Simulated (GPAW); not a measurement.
# Cost against accuracy in the optics of Al2O3 (Corundum), part 2 of 2

Settings are changed, step by step, from a base run on Al2O3 (Corundum).

GPAW 26.7.0; DFT, PBE, plane-wave PAW (GPAW data sets), scalar-relativistic, RPA, optical limit.

So far, electronic dielectric constant ε∞, mean over x, y and z (by symmetry where fewer were run): step 4 (dielectric function, RPA) 3.06.

### 8. ALDA kernel with scissors of 0.5 eV

Level of this step: DFT, PBE, plane-wave PAW (GPAW data sets), scalar-relativistic, linear-response TDDFT with the ALDA kernel, optical limit (GPAW).

df.py reads:

```python
from gpaw.response.df import DielectricFunction

df = DielectricFunction('full.gpw', frequencies={'type': 'nonlinear', 'domega0': 0.03, 'omega2': 8},
                        ecut=50,
                        eta=0.12,
                        nbands=57,
                        eshift=0.5,
                        txt='df.txt')
for direction in ['x', 'z']:
    df.get_dielectric_function(xc='ALDA', direction=direction, filename=f'df_{direction}.csv')
```

The run is started by

```sh
OMP_NUM_THREADS=1 python df.py
```

Numbers of over 12 decimals in the logs are rounded to 6 here.

What it wrote:

```text
Using integrator: PointIntegrator
NonLinearFrequencyDescriptor(from 0.000 to 46.201 eV, 455 points)
Nonperiodic BCs:  [False False False]
Using integrator: PointIntegrator
NonLinearFrequencyDescriptor(from 0.000 to 46.201 eV, 455 points)
Nonperiodic BCs:  [False False False]

Calculating chi0 body with:
    Ground state adapter containing:
    Number of spins: 1
    Number of kpoints: 343
    Number of irreducible kpoints: 60
    Number of completely occupied states: 24
    Number of partially occupied states: 24

    Linear response parametrization:
    q_c: [0.0, 0.0, 0.0]
[...]
Calculating chi0 optical extensions with:
    Ground state adapter containing:
    Number of spins: 1
    Number of kpoints: 343
    Number of irreducible kpoints: 60
    Number of completely occupied states: 24
    Number of partially occupied states: 24

    Linear response parametrization:
    Number of frequency points: 455
    Planewave cutoff: 50.0
    Number of bands: 57
    Number of planewaves: 65
    Broadening (eta): 0.12
Integrating chi0 head and wings.

Symmetries of q_c:
    Direct symmetries (Uq -> q): 6
    Indirect symmetries (TUq -> q): 0
In total 6 allowed symmetries.

60 groups of equivalent kpoints. 82.507289% reduction.

Integral kind: spectral function wings
```

Wall time 54 s (1 thread of Arm Neoverse V2, shared host); peak memory 0.6 GiB.

This step gave:

```
electronic dielectric constant ε∞, mean over x, y and z (by symmetry where fewer were run) : 3.014
```

The runs together, line E ∥ x. Table of Im ε, E ∥ x by photon energy; read off at these points:

| photon energy (eV) | base run | ALDA kernel with scissors of 0.5 eV |
| --- | --- | --- |
| 0.00 | 0 | 0 |
| 0.50 | 0.00166 | 0.00148 |
| 1.00 | 0.00337 | 0.00299 |
| 1.50 | 0.00518 | 0.00458 |
| 2.00 | 0.00714 | 0.00629 |
| 2.50 | 0.00935 | 0.00818 |
| 3.00 | 0.0119 | 0.0103 |
| 3.50 | 0.0150 | 0.0128 |
| 4.00 | 0.0189 | 0.0159 |
| 4.50 | 0.0241 | 0.0197 |
| 5.00 | 0.0317 | 0.0249 |
| 5.50 | 0.0454 | 0.0325 |
| 6.00 | 0.0926 | 0.0461 |
| 6.50 | 0.278 | 0.0923 |
| 7.00 | 0.487 | 0.278 |
| 7.50 | 0.981 | 0.480 |
| 8.00 | 0.721 | 0.969 |
| 8.50 | 1.43 | 0.711 |
| 8.64 | 1.70 | 0.731 |
| 9.00 | 1.05 | 1.41 |
| 9.50 | 2.13 | 1.04 |
| 10.00 | 2.86 | 2.10 |
| 10.50 | 3.55 | 2.85 |
| 11.00 | 4.81 | 3.56 |
| 11.25 | 5.09 | 4.49 |
| 11.50 | 4.89 | 4.87 |
| 11.71 | 4.53 | 5.20 |
| 12.00 | 4.22 | 5.01 |
| 12.50 | 4.32 | 4.38 |
| 13.00 | 3.60 | 4.54 |
| 13.50 | 2.97 | 3.80 |

ε∞ goes from 3.06 to 3.01, at about the same cost with the bands' step included (this step alone took 54 s, against 43 s). Kernel and scissors change together here, so their effects are mixed.

### 9. ALDA kernel with scissors of 1 eV

df.py: that of step 8 with these lines changed.

```diff
@@ -6,3 +6,3 @@
                         nbands=57,
-                        eshift=0.5,
+                        eshift=1,
                         txt='df.txt')
```

The run is started by

```sh
OMP_NUM_THREADS=1 python df.py
```

What it wrote:

```text
Using integrator: PointIntegrator
NonLinearFrequencyDescriptor(from 0.000 to 46.201 eV, 455 points)
Nonperiodic BCs:  [False False False]
Using integrator: PointIntegrator
NonLinearFrequencyDescriptor(from 0.000 to 46.201 eV, 455 points)
Nonperiodic BCs:  [False False False]

Calculating chi0 body with:
    Ground state adapter containing:
    Number of spins: 1
    Number of kpoints: 343
    Number of irreducible kpoints: 60
    Number of completely occupied states: 24
    Number of partially occupied states: 24

    Linear response parametrization:
    q_c: [0.0, 0.0, 0.0]
[...]
Calculating chi0 optical extensions with:
    Ground state adapter containing:
    Number of spins: 1
    Number of kpoints: 343
    Number of irreducible kpoints: 60
    Number of completely occupied states: 24
    Number of partially occupied states: 24

    Linear response parametrization:
    Number of frequency points: 455
    Planewave cutoff: 50.0
    Number of bands: 57
    Number of planewaves: 65
    Broadening (eta): 0.12
Integrating chi0 head and wings.

Symmetries of q_c:
    Direct symmetries (Uq -> q): 6
    Indirect symmetries (TUq -> q): 0
In total 6 allowed symmetries.

60 groups of equivalent kpoints. 82.507289% reduction.

Integral kind: spectral function wings
```

Run time: 54 s. Hardware: 1 thread; peak memory 0.6 GiB.

This step gave:

```
electronic dielectric constant ε∞, mean over x, y and z (by symmetry where fewer were run) : 2.943
```

The runs together, line E ∥ x. Table of Im ε, E ∥ x by photon energy; read off at these points:

| photon energy (eV) | base run | ALDA kernel with scissors of 1 eV |
| --- | --- | --- |
| 0.000 | 0 | 0 |
| 0.250 | 8.3e-4 | 6.5e-4 |
| 0.500 | 0.00166 | 0.00130 |
| 0.750 | 0.00251 | 0.00196 |
| 1.000 | 0.00337 | 0.00263 |
| 1.250 | 0.00426 | 0.00331 |
| 1.500 | 0.00518 | 0.00402 |
| 1.750 | 0.00614 | 0.00474 |
| 2.000 | 0.00714 | 0.00550 |
| 2.250 | 0.00821 | 0.00629 |
| 2.500 | 0.00935 | 0.00712 |
| 2.750 | 0.0106 | 0.00799 |
| 3.000 | 0.0119 | 0.00893 |
| 3.250 | 0.0134 | 0.00993 |
| 3.500 | 0.0150 | 0.0110 |
| 3.750 | 0.0168 | 0.0122 |
| 4.000 | 0.0189 | 0.0135 |
| 4.250 | 0.0212 | 0.0149 |
| 4.500 | 0.0241 | 0.0164 |
| 4.750 | 0.0275 | 0.0182 |
| 5.000 | 0.0317 | 0.0202 |
| 5.250 | 0.0373 | 0.0226 |
| 5.500 | 0.0454 | 0.0254 |
| 5.750 | 0.0589 | 0.0287 |
| 6.000 | 0.0926 | 0.0329 |
| 6.250 | 0.220 | 0.0385 |
| 6.500 | 0.278 | 0.0465 |
| 6.750 | 0.703 | 0.0599 |
| 7.000 | 0.487 | 0.0930 |
| 7.250 | 0.626 | 0.220 |
| 7.500 | 0.981 | 0.278 |
| 7.750 | 1.06 | 0.683 |
| 8.000 | 0.721 | 0.480 |
| 8.250 | 0.947 | 0.621 |
| 8.500 | 1.43 | 0.971 |
| 8.641 | 1.70 | 1.01 |
| 8.750 | 1.41 | 1.04 |
| 9.000 | 1.05 | 0.714 |
| 9.250 | 1.70 | 0.934 |
| 9.500 | 2.13 | 1.41 |
| 9.750 | 2.40 | 1.38 |
| 10.000 | 2.86 | 1.04 |
| 10.250 | 3.18 | 1.68 |
| 10.500 | 3.55 | 2.10 |
| 10.750 | 4.42 | 2.40 |
| 11.000 | 4.81 | 2.85 |
| 11.250 | 5.09 | 3.17 |
| 11.500 | 4.89 | 3.56 |
| 11.750 | 4.46 | 4.46 |
| 12.000 | 4.22 | 4.88 |
| 12.250 | 4.45 | 5.19 |
| 12.500 | 4.32 | 5.01 |
| 12.750 | 3.65 | 4.59 |
| 13.000 | 3.60 | 4.38 |
| 13.250 | 3.11 | 4.69 |
| 13.500 | 2.97 | 4.53 |
| 13.750 | 2.89 | 3.86 |

ε∞ goes from 3.06 to 2.94, at about the same cost with the bands' step included (this step alone took 54 s, against 43 s). Kernel and scissors change together here, so their effects are mixed.

### 10. The ladder

Times include the step that made the bands; memory is that of the last step alone.

Times are for 1 thread of Arm Neoverse V2, shared host. Results by setting:

| no. | run | electronic dielectric constant ε∞, mean over x, y and z (by symmetry where fewer were run) | time | memory (GiB) |
| --- | --- | --- | --- | --- |
| 1 | dielectric function, RPA | 3.055 | 4.5 min | 0.3 |
| 2 | scissors of 2 eV | 2.785 | 4.5 min | 0.3 |
| 3 | scissors of 3 eV | 2.677 | 4.5 min | 0.3 |
| 4 | ALDA kernel | 3.092 | 4.7 min | 0.59 |
| 5 | ALDA kernel with scissors of 0.5 eV | 3.014 | 4.7 min | 0.6 |
| 6 | ALDA kernel with scissors of 1 eV | 2.943 | 4.7 min | 0.6 |

### 11. Outcome

| Quantity | Value |
| --- | --- |
| electronic dielectric constant ε∞, mean over x, y and z (by symmetry where fewer were run) (RPA) | 3.06 |

In words: ε∞ moves most in “scissors of 3 eV” (-12 %), “scissors of 2 eV” (-9 %) and “ALDA kernel with scissors of 1 eV” (-4 %). On the mesh the gap is 6.21 eV and the least direct gap 6.21 eV. Across the runs of step 10 the electronic dielectric constant ε∞, mean over x, y and z (by symmetry where fewer were run) runs from 2.68 (scissors of 3 eV) to 3.09 (ALDA kernel). In the base spectrum excitons and phonon-assisted transitions are missing; PBE gaps are as a rule too small, which pulls the onset down and ε∞ up. In this version of GPAW the matrix elements of the optical limit are incomplete, which can lower ε − 1 by up to a tenth where first-row anions or d states rule, and shift it by more in d metals. In the base run the sum runs over mesh points 0.23 Å⁻¹ apart with no interpolation, so peaks are partly noise of the mesh and static values carry its error.

[Machine, clock and banner lines and Python warnings are left out of the logs.]

[Logs are printed without paths, hosts, clocks, repeated set-up lines and the standing remarks that a program may print on its own settings, such as how far it seeks lower states.]

[Hosts, paths, dates, database ids (printed as entryN), source tags and the programs' standing remarks are cut or masked in the printed files.]
